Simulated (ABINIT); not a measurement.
# Zero-point renormalisation of the gap of BaO by perturbation theory

How far do phonons shift the band edges of BaO, and how fast does the sum over wavevectors converge?

Calculated with ABINIT 10.8.3; DFT LDA, scalar-relativistic, plane waves, PseudoDojo norm-conserving pseudopotentials.

## (1) The structure

Symmetry: P6_3/mmc, No. 194, hexagonal system. Conventional cell: a = 3.819 Å, b = 3.819 Å, c = 6.654 Å, α = 90.00°, β = 90.00°, γ = 120.00°. Nearest to Ba lie 6 O at 2.76 Å. Nearest to O lie 6 Ba at 2.76 Å. Farther neighbours and most contacts between anions are not listed.

## (2) Relaxing the structure

Band edges move by tens of meV for each per cent of volume, so cell and ions are relaxed before anything is read from the bands.

The input, relax.abi:

```
# relaxation
ionmov 2
optcell 2
ecutsm 0.5
dilatmx 1.08
ntime 40
tolmxf 2.0d-06
tolvrs 1.0d-14
prtwf 0
prtden 0
chksymtnons 0

# basis, mesh and filling
ecut 42.0
ngkpt 6 6 4
nshiftk 1
shiftk 0.0 0.0 0.0
istwfk *1
occopt 1
nband 16
nstep 100
diemac 9.0
prtebands 0
prtgsr 0

# cell and atoms
acell 3*1.0 Angstrom
rprim 
    3.81863346 0.0 0.0
    -1.90931673 3.30703359 0.0
    0.0 0.0 6.65419919
ntypat 2
znucl 56 8
natom 4
typat 1 1 2 2
xred 
    0.33333333 0.66666667 0.25
    0.66666667 0.33333333 0.75
    0.0 0.0 0.5
    0.0 0.0 0.0
pp_dirpath "./pseudo"
pseudos "Ba.upf, O.upf"
```

Run with:

```bash
> OMP_NUM_THREADS=1 mpirun -n 8 abinit relax.abi > relax.log
```

Numbers of over 12 decimals in the logs are rounded to 6 here.

The log of the run:

```text
- input  file    -> relax.abi
- output file    -> relax.abo
- root for input  files -> relaxi
- root for output files -> relaxo

 Symmetries : space group P6_3/m m c (#194); Bravais hP (primitive hexag.)
================================================================================
 Values of the parameters that define the memory need of the present run
     intxc =       0    ionmov =       2      iscf =       7    lmnmax =       6
[...]
xangst      6.5747953820E-16  2.1475841763E+00  1.6222900296E+00
[...]
xcart      1.2424562606E-15  4.0583459255E+00  3.0656838527E+00
[...]
xred      3.3333333333E-01  6.6666666667E-01  2.5000000000E-01
[...]
3.7007434154E-17  9.2518585385E-17  5.0000000000E-01
                       3.7007434154E-17  9.2518585385E-17  8.3266726847E-17
            znucl       56.00000    8.00000

================================================================================
[key lines of the parts left out:]
pressure_GPa:   3.1203E-04
Total energy (etotal) [Ha]= -8.95762762606806E+01
```

Run time: 3.7 min. Hardware: 8 MPI ranks of Intel Xeon Platinum 8375C at 2.90GHz (Ice Lake), shared host; peak memory 0.12 GiB; 29 min of CPU time.

Step by step:

| step | energy less that of the first step (eV) | largest force (eV/Å) | volume (Å³) |
| --- | --- | --- | --- |
| 1 | 0.0000 | 0.0000 | 84.03 |
| 2 | -0.0432 | 0.0000 | 82.64 |
| 3 | -0.1133 | 0.0000 | 77.22 |
| 4 | -0.1144 | 0.0000 | 77.83 |
| 5 | -0.1144 | 0.0000 | 77.79 |
| 6 | -0.1145 | 0.0000 | 77.72 |
| 7 | -0.1145 | 0.0000 | 77.73 |
| 8 | -0.1145 | 0.0000 | 77.75 |
| 9 | -0.1145 | 0.0000 | 77.76 |

| conventional cell, symmetrised | before | after | change |
| --- | --- | --- | --- |
| a (Å) | 3.819 | 3.720 | -2.6 % |
| b (Å) | 3.819 | 3.720 | -2.6 % |
| c (Å) | 6.654 | 6.489 | -2.5 % |
| volume (Å³/atom) | 21.01 | 19.44 | -7.5 % |

The relaxed structure:

```xyz
4
Lattice="3.7197 0.0000 0.0000 -1.8599 3.2214 0.0000 0.0000 0.0000 6.4892" Properties=species:S:1:pos:R:3 pbc="T T T"
Ba    0.0000    2.1476    1.6223
Ba    1.8599    1.0738    4.8669
O     0.0000    0.0000    3.2446
O     0.0000    0.0000    0.0000
```

Numbers from this step:

* free energy: -2437.4947 eV
* volume per atom: 19.44 Å³
* pressure: 3.12e-4 GPa

The cell shrank by 7.5 % in volume.

## (3) Ground state

The ground state, with its potential written out for the Sternheimer part of the self-energy.

The input, gs.abi:

```
# ground state
tolvrs 1.0d-16
prtden 1
prtwf 1

# basis, mesh and filling
ecut 42.0
ngkpt 6 6 4
nshiftk 1
shiftk 0.0 0.0 0.0
istwfk *1
occopt 1
nband 16
nstep 100
diemac 9.0
prtebands 0
prtgsr 0

# cell and atoms
acell 3*1.0 Angstrom
rprim 
    3.719724906 0.0 0.0
    -1.859862453 3.221376264 0.0
    0.0 0.0 6.489160123
ntypat 2
znucl 56 8
natom 4
typat 1 1 2 2
xred 
    0.3333333333 0.6666666667 0.25
    0.6666666667 0.3333333333 0.75
    0.0 0.0 0.5
    0.0 0.0 0.0
pp_dirpath "./pseudo"
pseudos "Ba.upf, O.upf"

prtpot 1
```

Run with:

```bash
> OMP_NUM_THREADS=1 mpirun -n 8 abinit gs.abi > gs.log
```

The log of the run:

```text
- input  file    -> gs.abi
- output file    -> gs.abo
- root for input  files -> gsi
- root for output files -> gso

 Symmetries : space group P6_3/m m c (#194); Bravais hP (primitive hexag.)
================================================================================
 Values of the parameters that define the memory need of the present run
     intxc =       0    ionmov =       0      iscf =       7    lmnmax =       6
     lnmax =       6     mgfft =      72  mpssoang =       3    mqgrid =    3578
[...]
xangst     -9.0131345355E-17  2.1475841760E+00  1.6222900307E+00
[...]
xcart     -1.7032355808E-16  4.0583459250E+00  3.0656838549E+00
[...]
xred      3.3333333333E-01  6.6666666667E-01  2.5000000000E-01
[...]
-3.7007434154E-17  3.7007434154E-17  5.0000000000E-01
                      -3.7007434154E-17  3.7007434154E-17  0.0000000000E+00
            znucl       56.00000    8.00000

================================================================================
[key lines of the parts left out:]
pressure_GPa:  -1.9674E-02
```

The job ended after 27 s (8 MPI ranks; peak memory 0.11 GiB).

This step gave:

```
pressure : -0.01967 GPa
```

The run ends at a pressure of -0.02 GPa.

## (4) Linear response on the coarse mesh

Phonons and first-order potentials on the 3×3×2 mesh, with the field response for the long-range dipole terms.

The input, dfpt.abi:

```
ndtset 7

# common to the responses
getwfk_filepath "gso_WFK"
nqpt 1
kptopt 3
rfphon 1
rfatpol 1 4
rfdir 1 1 1
tolvrs 1.0d-08
prtpot 1
prtwf 0
prepgkk 0

# d/dk
qpt1 0.0 0.0 0.0
kptopt1 2
rfphon1 0
rfelfd1 2
iscf1 -3
tolvrs1 0.0
tolwfr1 1.0d-18
prtwf1 1
prtpot1 0

# zone centre: displacements and field
qpt2 0.0 0.0 0.0
kptopt2 2
rfelfd2 3
getddk2 1

# the other wavevectors
qpt3 0.3333333333 0.0 0.0
qpt4 0.3333333333 0.3333333333 0.0
qpt5 0.0 0.0 0.5
qpt6 0.3333333333 0.0 0.5
qpt7 0.3333333333 0.3333333333 0.5
getwfq_filepath3 "gso_WFK"
getwfq_filepath4 "gso_WFK"
getwfq_filepath5 "gso_WFK"
getwfq_filepath6 "gso_WFK"
getwfq_filepath7 "gso_WFK"

# basis, mesh and filling
ecut 42.0
ngkpt 6 6 4
nshiftk 1
shiftk 0.0 0.0 0.0
istwfk *1
occopt 1
nband 16
nstep 100
diemac 9.0
prtebands 0
prtgsr 0

# cell and atoms
acell 3*1.0 Angstrom
rprim 
    3.719724906 0.0 0.0
    -1.859862453 3.221376264 0.0
    0.0 0.0 6.489160123
ntypat 2
znucl 56 8
natom 4
typat 1 1 2 2
xred 
    0.3333333333 0.6666666667 0.25
    0.6666666667 0.3333333333 0.75
    0.0 0.0 0.5
    0.0 0.0 0.0
pp_dirpath "./pseudo"
pseudos "Ba.upf, O.upf"
```

Run with:

```bash
> OMP_NUM_THREADS=1 mpirun -n 8 abinit dfpt.abi > dfpt.log
```

The log of the run:

```text
- input  file    -> dfpt.abi
- output file    -> dfpt.abo
- root for input  files -> dfpti
- root for output files -> dfpto

 DATASET    1 : space group P6_3/m m c (#194); Bravais hP (primitive hexag.)
================================================================================
 Values of the parameters that define the memory need for DATASET  1 (RF).
     intxc =       0      iscf =      -3    lmnmax =       6     lnmax =       6
     mgfft =      72  mpssoang =       3    mqgrid =    3578     natom =       4
[...]
[...]
                       outvars : Printing only first  50 k-points.
           xangst     -9.0131345355E-17  2.1475841760E+00  1.6222900307E+00
[...]
xcart     -1.7032355808E-16  4.0583459250E+00  3.0656838549E+00
[...]
xred      3.3333333333E-01  6.6666666667E-01  2.5000000000E-01
[...]
-3.7007434154E-17  3.7007434154E-17  5.0000000000E-01
                      -3.7007434154E-17  3.7007434154E-17  0.0000000000E+00
            znucl       56.00000    8.00000

================================================================================
```

Wall time 45 min (8 MPI ranks); peak memory 0.25 GiB.

ε∞:

```
4.62 0.00 0.00
0.00 4.62 0.00
0.00 0.00 4.94
```

The principal values of the ε∞ are 4.62, 4.62 and 4.94.

## (5) Bands for the sum, k-mesh 3×3×2

The sum over wavevectors needs wavefunctions at k + q, with a few empty bands.

The input, nscf3_26.abi:

```
# bands on the mesh of the sum
iscf -2
getden_filepath "gso_DEN"
tolwfr 1.0d-16
nbdbuf 4
prtwf 1

# basis, mesh and filling
ecut 42.0
ngkpt 3 3 2
nshiftk 1
shiftk 0.0 0.0 0.0
istwfk *1
occopt 1
nband 30
nstep 100
diemac 9.0
prtebands 0
prtgsr 0

# cell and atoms
acell 3*1.0 Angstrom
rprim 
    3.719724906 0.0 0.0
    -1.859862453 3.221376264 0.0
    0.0 0.0 6.489160123
ntypat 2
znucl 56 8
natom 4
typat 1 1 2 2
xred 
    0.3333333333 0.6666666667 0.25
    0.6666666667 0.3333333333 0.75
    0.0 0.0 0.5
    0.0 0.0 0.0
pp_dirpath "./pseudo"
pseudos "Ba.upf, O.upf"
```

Run with:

```bash
> OMP_NUM_THREADS=1 mpirun -n 8 abinit nscf3_26.abi > nscf3_26.log
```

The log of the run:

```text
- input  file    -> nscf3_26.abi
- output file    -> nscf3_26.abo
- root for input  files -> nscf3_26i
- root for output files -> nscf3_26o

 Symmetries : space group P6_3/m m c (#194); Bravais hP (primitive hexag.)
================================================================================
 Values of the parameters that define the memory need of the present run
     intxc =       0    ionmov =       0      iscf =      -2    lmnmax =       6
     lnmax =       6     mgfft =      72  mpssoang =       3    mqgrid =    3578
[...]
typat      1  1  2  2
              wtk        0.05556    0.33333    0.11111    0.05556    0.33333    0.11111
           xangst     -9.0131345355E-17  2.1475841760E+00  1.6222900307E+00
[...]
xcart     -1.7032355808E-16  4.0583459250E+00  3.0656838549E+00
[...]
xred      3.3333333333E-01  6.6666666667E-01  2.5000000000E-01
[...]
-3.7007434154E-17  3.7007434154E-17  5.0000000000E-01
                      -3.7007434154E-17  3.7007434154E-17  0.0000000000E+00
            znucl       56.00000    8.00000

================================================================================
```

Run time: 8.4 s. Hardware: 8 MPI ranks; peak memory 0.09 GiB; 66 s of CPU time.

Numbers from this step:

```yaml
gap_on_the_mesh_of_this_run: 2.642 eV
```

## (6) The electron–phonon self-energy, k-mesh 3×3×2, fine mesh 3×3×2

The Fan–Migdal and Debye–Waller terms at the band edges. High empty bands enter by the Sternheimer equation, and the divergence of polar coupling at the zone centre is integrated analytically.

The input, eph_q3.abi:

```
# electron-phonon self-energy
optdriver 7
eph_task 4
getddb_filepath "merged_DDB"
getdvdb_filepath "merged_DVDB"
getwfk_filepath "nscf3_26o_WFK"
getpot_filepath "gso_POT"
ddb_ngqpt 3 3 2
eph_ngqpt_fine 3 3 2
eph_stern 1
eph_intmeth 1
zcut 0.01 eV
tmesh 0.0 100.0 9
gw_qprange 0
symsigma 1
eph_frohl_ntheta 12
nfreqsp 241
freqspmax 2.4 eV
prtphdos 0
mixprec 1
boxcutmin 1.1
tolwfr 1.0d-14

# basis, mesh and filling
ecut 42.0
ngkpt 3 3 2
nshiftk 1
shiftk 0.0 0.0 0.0
istwfk *1
occopt 1
nband 26
nstep 100
diemac 9.0
prtebands 0
prtgsr 0

# cell and atoms
acell 3*1.0 Angstrom
rprim 
    3.719724906 0.0 0.0
    -1.859862453 3.221376264 0.0
    0.0 0.0 6.489160123
ntypat 2
znucl 56 8
natom 4
typat 1 1 2 2
xred 
    0.3333333333 0.6666666667 0.25
    0.6666666667 0.3333333333 0.75
    0.0 0.0 0.5
    0.0 0.0 0.0
pp_dirpath "./pseudo"
pseudos "Ba.upf, O.upf"
```

The input, mrgddb.in:

```
merged_DDB
merged
6
dfpto_DS2_DDB
dfpto_DS3_DDB
dfpto_DS4_DDB
dfpto_DS5_DDB
dfpto_DS6_DDB
dfpto_DS7_DDB
```

The input, mrgdv.in:

```
merged_DVDB
merged
28
dfpto_DS2_POT1
dfpto_DS2_POT3
dfpto_DS2_POT7
dfpto_DS2_POT9
dfpto_DS3_POT1
dfpto_DS3_POT2
dfpto_DS3_POT3
dfpto_DS3_POT7
dfpto_DS3_POT8
dfpto_DS3_POT9
dfpto_DS4_POT1
dfpto_DS4_POT3
dfpto_DS4_POT7
dfpto_DS4_POT9
dfpto_DS5_POT1
dfpto_DS5_POT3
dfpto_DS5_POT7
dfpto_DS5_POT9
dfpto_DS6_POT1
dfpto_DS6_POT2
dfpto_DS6_POT3
dfpto_DS6_POT7
dfpto_DS6_POT8
dfpto_DS6_POT9
dfpto_DS7_POT1
dfpto_DS7_POT3
dfpto_DS7_POT7
dfpto_DS7_POT9
```

Run with:

```bash
> OMP_NUM_THREADS=1 mpirun -n 8 abinit eph_q3.abi > eph_q3.log
```

The log of the run:

```text
- input  file    -> eph_q3.abi
- output file    -> eph_q3.abo
- root for input  files -> eph_q3i
- root for output files -> eph_q3o

 Symmetries : space group P6_3/m m c (#194); Bravais hP (primitive hexag.)
================================================================================
 Values of the parameters that define the memory need of the present run
     intxc =       0    ionmov =       0      iscf =       7    lmnmax =       6
     lnmax =       6     mgfft =      40  mpssoang =       3    mqgrid =    3578
[...]
typat      1  1  2  2
           xangst     -9.0131345355E-17  2.1475841760E+00  1.6222900307E+00
[...]
xcart     -1.7032355808E-16  4.0583459250E+00  3.0656838549E+00
[...]
xred      3.3333333333E-01  6.6666666667E-01  2.5000000000E-01
[...]
-3.7007434154E-17  3.7007434154E-17  5.0000000000E-01
                      -3.7007434154E-17  3.7007434154E-17  0.0000000000E+00
             zcut      3.67493222E-04 Hartree
            znucl       56.00000    8.00000

================================================================================
```

It took 12 s on 8 MPI ranks; peak memory 0.13 GiB.

Bands 1 to 16 are filled; E_QP and Z are left blank where the level sits near a pole and the linearised equation fails. Self energy, by row:

| T (K) | k1 | k2 | k3 | band | E_KS (eV) | E_QP (eV) | E_QP - E_KS (eV) | Re Sigma(E_KS) (eV) | Im Sigma(E_KS) (eV) | Z | Fan-Migdal (eV) | Debye-Waller (eV) |
| --- | --- | --- | --- | --- | --- | --- | --- | --- | --- | --- | --- | --- |
| 0 | 0.3333 | 0.3333 | 0.5 | 15 | 6.09 | 6.336 | 0.246 | 0.279 | -0.002 | 0.884 | -6.343 | 6.622 |
| 0 | 0.3333 | 0.3333 | 0.5 | 16 | 6.09 | 6.336 | 0.246 | 0.279 | -0.002 | 0.884 | -6.343 | 6.622 |
| 0 | 0.3333 | 0.3333 | 0.5 | 17 | 10.86 | 10.7 | -0.163 | -0.291 | -0.009 | 0.561 | -0.483 | 0.192 |
| 0 | 0.3333 | 0.3333 | 0.5 | 18 | 10.86 | 10.7 | -0.163 | -0.291 | -0.009 | 0.561 | -0.483 | 0.192 |
| 300 | 0.3333 | 0.3333 | 0.5 | 15 | 6.09 | 6.313 | 0.223 | 0.288 | -0.004 | 0.774 | -15.64 | 15.93 |
| 300 | 0.3333 | 0.3333 | 0.5 | 16 | 6.09 | 6.313 | 0.223 | 0.288 | -0.004 | 0.774 | -15.64 | 15.93 |
| 300 | 0.3333 | 0.3333 | 0.5 | 17 | 10.86 | - | - | -0.303 | -0.024 | - | -0.873 | 0.57 |
| 300 | 0.3333 | 0.3333 | 0.5 | 18 | 10.86 | - | - | -0.303 | -0.024 | - | -0.873 | 0.57 |
| 600 | 0.3333 | 0.3333 | 0.5 | 15 | 6.09 | 6.287 | 0.197 | 0.309 | -0.007 | 0.639 | -29.81 | 30.12 |
| 600 | 0.3333 | 0.3333 | 0.5 | 16 | 6.09 | 6.287 | 0.197 | 0.309 | -0.007 | 0.639 | -29.81 | 30.12 |
| 600 | 0.3333 | 0.3333 | 0.5 | 17 | 10.86 | - | - | -0.329 | -0.046 | - | -1.425 | 1.096 |
| 600 | 0.3333 | 0.3333 | 0.5 | 18 | 10.86 | - | - | -0.329 | -0.046 | - | -1.425 | 1.096 |
| 0 | 0.3333 | 0 | 0 | 16 | 5.953 | 6.113 | 0.159 | 0.288 | -0.011 | 0.553 | -6.204 | 6.492 |
| 0 | 0.3333 | 0 | 0 | 17 | 8.732 | - | - | -0.297 | -0.017 | - | -0.405 | 0.108 |
| 300 | 0.3333 | 0 | 0 | 16 | 5.953 | - | - | 0.285 | -0.025 | - | -14.65 | 14.94 |
| 300 | 0.3333 | 0 | 0 | 17 | 8.732 | - | - | -0.271 | -0.044 | - | -0.579 | 0.309 |
| 600 | 0.3333 | 0 | 0 | 16 | 5.953 | - | - | 0.286 | -0.047 | - | -27.82 | 28.1 |
| 600 | 0.3333 | 0 | 0 | 17 | 8.732 | - | - | -0.239 | -0.085 | - | -0.831 | 0.592 |

Non-adiabatic Allen-Heine-Cardona theory, fixed cell. The shift of the fundamental gap, on the mass shell by temperature:

| temperature (K) | shift of the fundamental gap, on the mass shell (meV) |
| --- | --- |
| 0 | -576 |
| 100 | -571 |
| 200 | -563 |
| 300 | -559 |
| 400 | -555 |
| 500 | -552 |
| 600 | -548 |
| 700 | -546 |
| 800 | -543 |

## (7) The electron–phonon self-energy, k-mesh 6×6×4, fine mesh 6×6×4

A denser mesh for the sum, with the potentials interpolated from the coarse one.

eph_q6.abi, as its differences from eph_q3.abi of step 6:

```diff
@@ -5,6 +5,6 @@
 getdvdb_filepath "merged_DVDB"
-getwfk_filepath "nscf3_26o_WFK"
+getwfk_filepath "nscf6_26o_WFK"
 getpot_filepath "gso_POT"
 ddb_ngqpt 3 3 2
-eph_ngqpt_fine 3 3 2
+eph_ngqpt_fine 6 6 4
 eph_stern 1
@@ -25,3 +25,3 @@
 ecut 42.0
-ngkpt 3 3 2
+ngkpt 6 6 4
 nshiftk 1
```

Run with:

```bash
> OMP_NUM_THREADS=1 mpirun -n 8 abinit eph_q6.abi > eph_q6.log
```

The log of the run:

```text
- input  file    -> eph_q6.abi
- output file    -> eph_q6.abo
- root for input  files -> eph_q6i
- root for output files -> eph_q6o

 Symmetries : space group P6_3/m m c (#194); Bravais hP (primitive hexag.)
================================================================================
 Values of the parameters that define the memory need of the present run
     intxc =       0    ionmov =       0      iscf =       7    lmnmax =       6
     lnmax =       6     mgfft =      40  mpssoang =       3    mqgrid =    3578
[...]
typat      1  1  2  2
           xangst     -9.0131345355E-17  2.1475841760E+00  1.6222900307E+00
[...]
xcart     -1.7032355808E-16  4.0583459250E+00  3.0656838549E+00
[...]
xred      3.3333333333E-01  6.6666666667E-01  2.5000000000E-01
[...]
-3.7007434154E-17  3.7007434154E-17  5.0000000000E-01
                      -3.7007434154E-17  3.7007434154E-17  0.0000000000E+00
             zcut      3.67493222E-04 Hartree
            znucl       56.00000    8.00000

================================================================================
```

It took 29 s on 8 MPI ranks; peak memory 0.14 GiB; 3.8 min of CPU time.

Bands 1 to 16 are filled; E_QP and Z are left blank where the level sits near a pole and the linearised equation fails. Self energy, by row:

| T (K) | k1 | k2 | k3 | band | E_KS (eV) | E_QP (eV) | E_QP - E_KS (eV) | Re Sigma(E_KS) (eV) | Im Sigma(E_KS) (eV) | Z | Fan-Migdal (eV) | Debye-Waller (eV) |
| --- | --- | --- | --- | --- | --- | --- | --- | --- | --- | --- | --- | --- |
| 0 | 0.3333 | 0.3333 | 0.5 | 15 | 6.09 | 6.233 | 0.143 | 0.169 | -0.002 | 0.842 | -6.479 | 6.648 |
| 0 | 0.3333 | 0.3333 | 0.5 | 16 | 6.09 | 6.233 | 0.143 | 0.169 | -0.002 | 0.842 | -6.479 | 6.648 |
| 0 | 0.3333 | 0.3333 | 0.5 | 17 | 10.86 | - | - | -0.189 | -0.123 | - | -0.384 | 0.195 |
| 0 | 0.3333 | 0.3333 | 0.5 | 18 | 10.86 | - | - | -0.189 | -0.123 | - | -0.384 | 0.195 |
| 300 | 0.3333 | 0.3333 | 0.5 | 15 | 6.09 | 6.225 | 0.135 | 0.186 | -0.005 | 0.729 | -16.96 | 17.14 |
| 300 | 0.3333 | 0.3333 | 0.5 | 16 | 6.09 | 6.225 | 0.135 | 0.186 | -0.005 | 0.729 | -16.96 | 17.14 |
| 300 | 0.3333 | 0.3333 | 0.5 | 17 | 10.86 | - | - | -0.159 | -0.211 | - | -0.798 | 0.639 |
| 300 | 0.3333 | 0.3333 | 0.5 | 18 | 10.86 | - | - | -0.159 | -0.211 | - | -0.798 | 0.639 |
| 600 | 0.3333 | 0.3333 | 0.5 | 15 | 6.09 | 6.222 | 0.132 | 0.227 | -0.009 | 0.582 | -32.31 | 32.54 |
| 600 | 0.3333 | 0.3333 | 0.5 | 16 | 6.09 | 6.222 | 0.132 | 0.227 | -0.009 | 0.582 | -32.31 | 32.54 |
| 600 | 0.3333 | 0.3333 | 0.5 | 17 | 10.86 | - | - | -0.141 | -0.358 | - | -1.374 | 1.233 |
| 600 | 0.3333 | 0.3333 | 0.5 | 18 | 10.86 | - | - | -0.141 | -0.358 | - | -1.374 | 1.233 |
| 0 | 0.5 | 0 | 0 | 16 | 6.086 | 6.228 | 0.142 | 0.173 | -0.003 | 0.823 | -6.341 | 6.514 |
| 0 | 0.5 | 0 | 0 | 17 | 8.419 | 8.295 | -0.124 | -0.133 | -0.001 | 0.931 | -0.149 | 0.016 |
| 300 | 0.5 | 0 | 0 | 16 | 6.086 | 6.218 | 0.133 | 0.19 | -0.007 | 0.7 | -15.97 | 16.16 |
| 300 | 0.5 | 0 | 0 | 17 | 8.419 | 8.328 | -0.091 | -0.106 | -0.002 | 0.855 | -0.187 | 0.081 |
| 600 | 0.5 | 0 | 0 | 16 | 6.086 | 6.213 | 0.127 | 0.234 | -0.014 | 0.544 | -30.32 | 30.55 |
| 600 | 0.5 | 0 | 0 | 17 | 8.419 | 8.361 | -0.058 | -0.077 | -0.003 | 0.758 | -0.236 | 0.159 |

Non-adiabatic Allen-Heine-Cardona theory, fixed cell. The shift of the fundamental gap, on the mass shell by temperature:

| temperature (K) | shift of the fundamental gap, on the mass shell (meV) |
| --- | --- |
| 0 | -302 |
| 100 | -298 |
| 200 | -292 |
| 300 | -292 |
| 400 | -294 |
| 500 | -298 |
| 600 | -304 |
| 700 | -310 |
| 800 | -316 |

On the mass shell the zero-point shift moves by +274 meV from the mesh before. The band edge has moved to another point of the mesh, so part of the change comes from another state.

(Part 1 of 3 ends here.)

[Launcher and loader lines and one remark on files are left out of these logs.]

[Logs are printed without paths, hosts, clocks, repeated set-up lines and the standing remarks that a program may print on its own settings, such as how far it seeks lower states.]

[Hosts, paths, dates, database ids (printed as entryN), source tags and the programs' standing remarks are cut or masked in the printed files.]
